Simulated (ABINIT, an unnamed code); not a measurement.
# A GW chain in ABINIT: Ca2Sn (Fm-3m), part 2 of 2

How does a plane-wave GW calculation on Ca2Sn (Fm-3m) run from the first input to the gap?

ABINIT 10.8.3.22 (patched build); PBEsol and many-body steps on it, plane waves. Known limits of the many-body steps: not at the basis limit; exchange with frozen shells missing; mesh may overstate the screening; no spin-orbit coupling; coarse k mesh.

So far. Step 2 (Ground state): The gap is indirect, with the least direct gap 0.06 eV higher. Step 3 (Empty states on the mesh, 2×2×2 mesh, 76 bands): On this mesh the gap is 0.631 eV.

### Step 4. Screening, 2×2×2 mesh, 70 bands, screening to 98 eV

The RPA dielectric matrix is built and inverted for each q.

This step: RPA screening on PBEsol, plane waves, norm-conserving pseudopotentials.

Contents of run.abi:

```
acell 3*1.0 Angstrom
rprim 
  0.000000000000 3.780530860000 3.780530860000
  3.780530860000 0.000000000000 3.780530860000
  3.780530860000 3.780530860000 0.000000000000
ntypat 2
znucl 20 50
natom 3
typat 1 1 2
xred 
  0.750000000000 0.750000000000 0.750000000000
  0.250000000000 0.250000000000 0.250000000000
  0.000000000000 0.000000000000 0.000000000000
pp_dirpath "pseudos"
pseudos "Ca.upf, Sn.upf"
ecut 32
ngkpt 2 2 2
nshiftk 1
shiftk 0 0 0
kptopt 1
chksymbreak 0
istwfk *1
occopt 1
irdwfk 1
optdriver 3
nband 70
ecuteps 3.6
inclvkb 2
awtr 1
symchi 1
indata_prefix "in"
outdata_prefix "out"
tmpdata_prefix "tmp"
```

Started as:

```console
> abinit run.abi > log
```

Numbers of over 12 decimals in the logs are rounded to 6 here.

What it wrote:

```text
.Version 10.8.3.22 of ABINIT. v10.8.2 released Aug 2026.

 Symmetries : space group Fm -3 m (#225); Bravais cF (face-center cubic)
[... echo of the input left out ...]
== DATASET  1 ==================================================================
-   mpi_nproc: 1, omp_nthreads: -1 (-1 if OMP is not activated)

--- !DatasetInfo
iteration_state: {dtset: 1, }
dimensions: {natom: 3, nkpt: 3, mband: 70, nsppol: 1, nspinor: 1, nspden: 1, mpw: 6346, }
cutoff_energies: {ecut:  32.0, pawecutdg:  -1.0, }
electrons: {nelect:   3.40000000E+01, charge:   0.00000000E+00, occopt:   1.00000000E+00, tsmear:   1.00000000E-02, }

 SCREENING: Calculation of the susceptibility and dielectric matrices

 Based on a program developped by R.W. Godby, V. Olevano, G. Onida, and L. Reining.
 Incorporated in ABINIT by V. Olevano, G.-M. Rignanese, and M. Torrent.
.Using double precision arithmetic ; gwpc =  8

[... cell and pseudopotentials left out ...]
--------------------------------------------------------------------------------

 ==== K-mesh for the wavefunctions ====
 Number of points in the irreducible wedge :     3
[... list of points left out ...]
 Together with 48 symmetry operations and time-reversal symmetry
 yields     8 points in the full Brillouin Zone.

 ==== Q-mesh for the screening function ====
 Number of points in the irreducible wedge :     3
[... list of points left out ...]
 Together with 48 symmetry operations and time-reversal symmetry
 yields     8 points in the full Brillouin Zone.

 setmesh: FFT mesh size selected  =    36x   36x   36
          total number of points  =        46656

 vcoul_init : cutoff-mode = AUXILIARY_FUNCTION
 q-points for optical limit:   1
     1)      0.000010    0.000020    0.000030

- screening: taking advantage of time-reversal symmetry
- Maximum band index for partially occupied states nbvw = 17
- Remaining bands to be divided among processors   nbcw = 53
- Number of bands treated by each node ~53

 Number of electrons calculated from density =   34.0000; Expected =   34.0000
 average of density, n =  0.046622
 r_s =    1.7236
 omega_plasma =   20.8282 [eV]

 calculating chi0 at frequencies [eV] :
  1    0.000000E+00    0.000000E+00
  2    0.000000E+00    2.082824E+01

--------------------------------------------------------------------------------
  q-point number  1        q = ( 0.000000, 0.000000, 0.000000) [r.l.u.]
--------------------------------------------------------------------------------
[... chi0 elements left out ...]
 For q-point:  0.000010 0.000020 0.000030
  dielectric constant =  46.2867
  dielectric constant without local fields =  59.8200

  Average fulfillment of the sum rule on Im[epsilon] for q-point    1 :     47.56  [%]
[... wings left out ...]
  q-point number  2        q = ( 0.500000, 0.000000, 0.000000) [r.l.u.]
--------------------------------------------------------------------------------
[... chi0 elements left out ...]
  Average fulfillment of the sum rule on Im[epsilon] for q-point    2 :     54.45  [%]

 [... 1 further q-points ...]
```

This step gave:

- ε∞ with local fields, on this mesh, along the program's q direction: 46.29
- the same without local fields: 59.82
- plasma frequency: 20.83 eV
- plane waves in the screening matrix: 259

Local fields lower ε∞ by 23 %. On a Γ-centred mesh this coarse the value itself is usually too large, while a short band sum pulls it down.

### Step 5. Self-energy, 2×2×2 mesh, 70 bands, screening to 98 eV

The self-energy is evaluated for the states that the input lists, and the levels follow from it, in one-shot runs by the linearised quasiparticle equation.

This step: G0W0 on PBEsol, plane waves, norm-conserving pseudopotentials.

Edit run.abi of step 4 so:

```diff
@@ -24,8 +24,19 @@
 irdwfk 1
-optdriver 3
+optdriver 4
 nband 70
+gwcalctyp 0
+ecutsigx 32
+symsigma 1
+nkptgw 3
+kptgw 
+  0.5000000000 0.0000000000 0.0000000000
+  0.5000000000 0.5000000000 0.0000000000
+  0.0000000000 0.0000000000 0.0000000000
+bdgw 
+  16 19
+  16 19
+  15 20
 ecuteps 3.6
-inclvkb 2
-awtr 1
-symchi 1
+irdscr 1
+ppmodel 1
 indata_prefix "in"
```

Started as:

```console
> abinit run.abi > log
```

What it wrote:

```text
.Version 10.8.3.22 of ABINIT. v10.8.2 released Aug 2026.

 Symmetries : space group Fm -3 m (#225); Bravais cF (face-center cubic)
[... echo of the input left out ...]
== DATASET  1 ==================================================================
-   mpi_nproc: 1, omp_nthreads: -1 (-1 if OMP is not activated)

--- !DatasetInfo
iteration_state: {dtset: 1, }
dimensions: {natom: 3, nkpt: 3, mband: 70, nsppol: 1, nspinor: 1, nspden: 1, mpw: 6346, }
cutoff_energies: {ecut:  32.0, pawecutdg:  -1.0, }
electrons: {nelect:   3.40000000E+01, charge:   0.00000000E+00, occopt:   1.00000000E+00, tsmear:   1.00000000E-02, }

 SIGMA: Calculation of the GW corrections

 Based on a program developped by R.W. Godby, V. Olevano, G. Onida, and L. Reining.
 Incorporated in ABINIT by V. Olevano, G.-M. Rignanese, and M. Torrent.
.Using double precision arithmetic ; gwpc =  8

[... cell and pseudopotentials left out ...]
--------------------------------------------------------------------------------

 ==== K-mesh for the wavefunctions ====
 Number of points in the irreducible wedge :     3
[... list of points left out ...]
 Together with 48 symmetry operations and time-reversal symmetry
 yields     8 points in the full Brillouin Zone.

 ==== Q-mesh for screening function ====
 Number of points in the irreducible wedge :     3
[... list of points left out ...]
 Together with 48 symmetry operations and time-reversal symmetry
 yields     8 points in the full Brillouin Zone.

 vcoul_init : cutoff-mode = AUXILIARY_FUNCTION
 q-points for optical limit:   1
     1)      0.000010    0.000020    0.000030
 setmesh: FFT mesh size selected  =    54x   54x   54
          total number of points  =       157464

 Number of electrons calculated from density =   34.0000; Expected =   34.0000
 average of density, n =  0.046622
 r_s =    1.7236
 omega_plasma =   20.8282 [eV]

 === KS Band Gaps ===
  >>>> For spin  1
   Minimum direct gap =   0.6951 [eV], located at k-point      :   0.5000  0.5000  0.0000
   Fundamental gap    =   0.6314 [eV], Top of valence bands at :   0.5000  0.0000  0.0000
                                       Bottom of conduction at :   0.5000  0.5000  0.0000
 SIGMA fundamental parameters:
 PLASMON POLE MODEL  1
 number of plane-waves for SigmaX                 6231
 number of plane-waves for SigmaC and W            259
 number of plane-waves for wavefunctions          6231
 number of bands                                    70
 number of independent spin polarizations            1
 number of spinorial components                      1
 number of k-points in IBZ                           3
 number of q-points in IBZ                           3
 number of symmetry operations                      48
 number of k-points in BZ                            8
 number of q-points in BZ                            8
 number of frequencies for dSigma/dE                 9
 frequency step for dSigma/dE [eV]                0.25
 number of omega for Sigma on real axis              0
 max omega for Sigma on real axis  [eV]           0.00
 zcut for avoiding poles [eV]                     0.10

 EPSILON^-1 parameters (SCR file):
 dimension of the eps^-1 matrix on file            259
 dimension of the eps^-1 matrix used               259
 number of plane-waves for wavefunctions          6231
 number of bands                                    70
 number of q-points in IBZ                           3
 number of frequencies                               2
 number of real frequencies                          1
 number of imag frequencies                          1

 matrix elements of self-energy operator (all in [eV])

 Perturbative Calculation

--- !SelfEnergy_ee
iteration_state: {dtset: 1, }
kpoint     : [   0.500,    0.000,    0.000, ]
spin       : 1
KS_gap     :    2.299
QP_gap     :    3.289
Delta_QP_KS:    0.989
data: !SigmaeeData |
     Band     E0 <VxcDFT>   SigX SigC(E0)      Z dSigC/dE  Sig(E)    E-E0       E
       16   3.441 -10.359 -11.638   1.312   0.773  -0.293 -10.334   0.026   3.467
       17   3.441 -10.359 -11.638   1.312   0.773  -0.293 -10.334   0.026   3.467
       18   5.741 -10.260  -4.940  -3.983   0.759  -0.317  -9.245   1.015   6.756
       19   5.741 -10.260  -4.940  -3.983   0.759  -0.317  -9.245   1.015   6.756

--- !SelfEnergy_ee
iteration_state: {dtset: 1, }
kpoint     : [   0.500,    0.500,    0.000, ]
spin       : 1
KS_gap     :    0.695
QP_gap     :    1.385
Delta_QP_KS:    0.690
data: !SigmaeeData |
     Band     E0 <VxcDFT>   SigX SigC(E0)      Z dSigC/dE  Sig(E)    E-E0       E
       16   3.378  -9.815 -11.513   1.448   0.775  -0.290 -10.009  -0.194   3.184
       17   3.378  -9.815 -11.513   1.448   0.775  -0.290 -10.009  -0.194   3.184
       18   4.073  -7.706  -3.683  -3.388   0.781  -0.280  -7.210   0.496   4.569
       19   4.956  -9.990  -4.968  -3.797   0.768  -0.302  -9.049   0.941   5.896

--- !SelfEnergy_ee
iteration_state: {dtset: 1, }
kpoint     : [   0.000,    0.000,    0.000, ]
spin       : 1
KS_gap     :    1.830
QP_gap     :    2.148
Delta_QP_KS:    0.318
data: !SigmaeeData |
     Band     E0 <VxcDFT>   SigX SigC(E0)      Z dSigC/dE  Sig(E)    E-E0       E
       15   3.235 -10.307 -11.359   1.204   0.773  -0.294 -10.190   0.117   3.352
       16   3.235 -10.307 -11.359   1.204   0.773  -0.294 -10.190   0.117   3.352
       17   3.235 -10.307 -11.359   1.204   0.773  -0.294 -10.190   0.117   3.352
       18   5.065  -8.503  -4.506  -3.443   0.784  -0.276  -8.069   0.434   5.499
       19   5.329 -11.390  -5.593  -4.060   0.759  -0.317 -10.071   1.318   6.648
       20   5.329 -11.390  -5.593  -4.060   0.759  -0.317 -10.071   1.318   6.648

 New Fermi energy :        1.476607E-01 Ha ,    4.018051E+00 eV

 === QP Band Gaps ===
  >>>> For spin  1
   Minimum direct gap =   1.3853 [eV], located at k-point      :   0.5000  0.5000  0.0000
   Fundamental gap    =   1.1020 [eV], Top of valence bands at :   0.5000  0.0000  0.0000
                                       Bottom of conduction at :   0.5000  0.5000  0.0000

== END DATASET(S) ==============================================================
================================================================================

 -outvars: echo values of variables after computation  --------
           etotal      0.0000000000E+00
            nband          70
             nkpt           3
          spgroup         225
 [... the other variables as echoed above ...]

 Calculation completed.
```

This step gave:

- G0W0 gap on the points computed: 1.102 eV
- starting gap on the mesh: 0.6313 eV
- k of the valence top: 0.5, 0, 0
- k of the conduction bottom: 0.5, 0.5, 0
- Z at the valence top: 0.773
- Z at the conduction bottom: 0.781
- least direct G0W0 gap on the computed points: 1.385 eV

The gap on the mesh goes from 0.63 eV to 1.10 eV, a correction of +0.47 eV.

Limits: finite bands, cutoff and mesh; exchange with frozen shells missing; no spin-orbit coupling; coarse k mesh. v1 is the top filled band, c1 the lowest empty one. The levels before and after the correction (eV, zero at the valence-band top of each column):

```
           conduction bottom  valence top
Kohn-Sham               0.63         0.00
     G0W0               1.10         0.00
```

```
                       level  energy (eV)
Kohn-Sham    (0.5 0 0) v2-v1        0.000
Kohn-Sham    (0.5 0 0) c1-c2        2.299
Kohn-Sham  (0.5 0.5 0) v2-v1       -0.064
Kohn-Sham     (0.5 0.5 0) c1        0.631
Kohn-Sham     (0.5 0.5 0) c2        1.515
     G0W0    (0.5 0 0) v2-v1        0.000
     G0W0    (0.5 0 0) c1-c2        3.289
     G0W0  (0.5 0.5 0) v2-v1       -0.283
     G0W0     (0.5 0.5 0) c1        1.102
     G0W0     (0.5 0.5 0) c2        2.429
```

### Step 7. Outcome

| Property | Result |
| --- | --- |
| PBEsol gap | 0.63 eV, indirect |
| G0W0 gap on the mesh | 1.10 eV |
| GW settings | 2×2×2 mesh, 70 bands, screening to 98 eV, Godby-Needs plasmon pole |
| known limits | not at the basis limit; exchange with frozen shells missing; mesh may overstate the screening; no spin-orbit coupling; coarse k mesh |

**Reading.** G0W0 moves the gap on the mesh from 0.63 eV to 1.10 eV (+0.47 eV), with Z of 0.77 and 0.78 at the edges. Local fields lower the RPA ε∞ on this mesh from 59.82 to 46.29; a Γ-centred mesh this coarse tends to raise both, most where the direct gap is narrow, while a short band sum lowers them. The dearest step here is «ground state». Bands and cutoff are finite, so the gap is not at the basis limit. The miss can reach some tenths of an eV and take either sign; the mesh is an error of its own. The 2×2×2 mesh is coarse for this cell, which bears on the long-range parts of exchange and screening. The norm-conserving file of at least one element keeps a d shell over frozen s and p shells of the same row. Exchange with those shells is missing from the self-energy, an error of 0.3 to 0.9 eV in cases checked, whose sign depends on which edge lies on those atoms. The RPA ε∞ on this mesh reaches over 25; with a narrow direct gap a coarse mesh can overstate it, and the correction is then too small. The many-body steps are scalar-relativistic: spin-orbit coupling is not in them.

[Paths, hosts, dates, memory and timing lines, banners, echoed tables and standing remarks are left out of the program output.]

[Logs are printed without paths, hosts, clocks, repeated set-up lines and the standing remarks that a program may print on its own settings, such as how far it seeks lower states.]

[Runs of the session that timed out or met a known fault of the program may be left out.]

[Hosts, paths, dates, database ids (printed as entryN), source tags and the programs' standing remarks are cut or masked in the printed files.]

[G0W0 gaps are taken among the corrected bands and points alone; a level outside them can change the order at an edge.]

[Where the unnamed code stands beside ABINIT at settings called matched, ABINIT's density can come from a denser mesh and the files from another edition; pairs whose starting gaps differed by over 0.03 eV were left out, so agreement reads better than it is.]
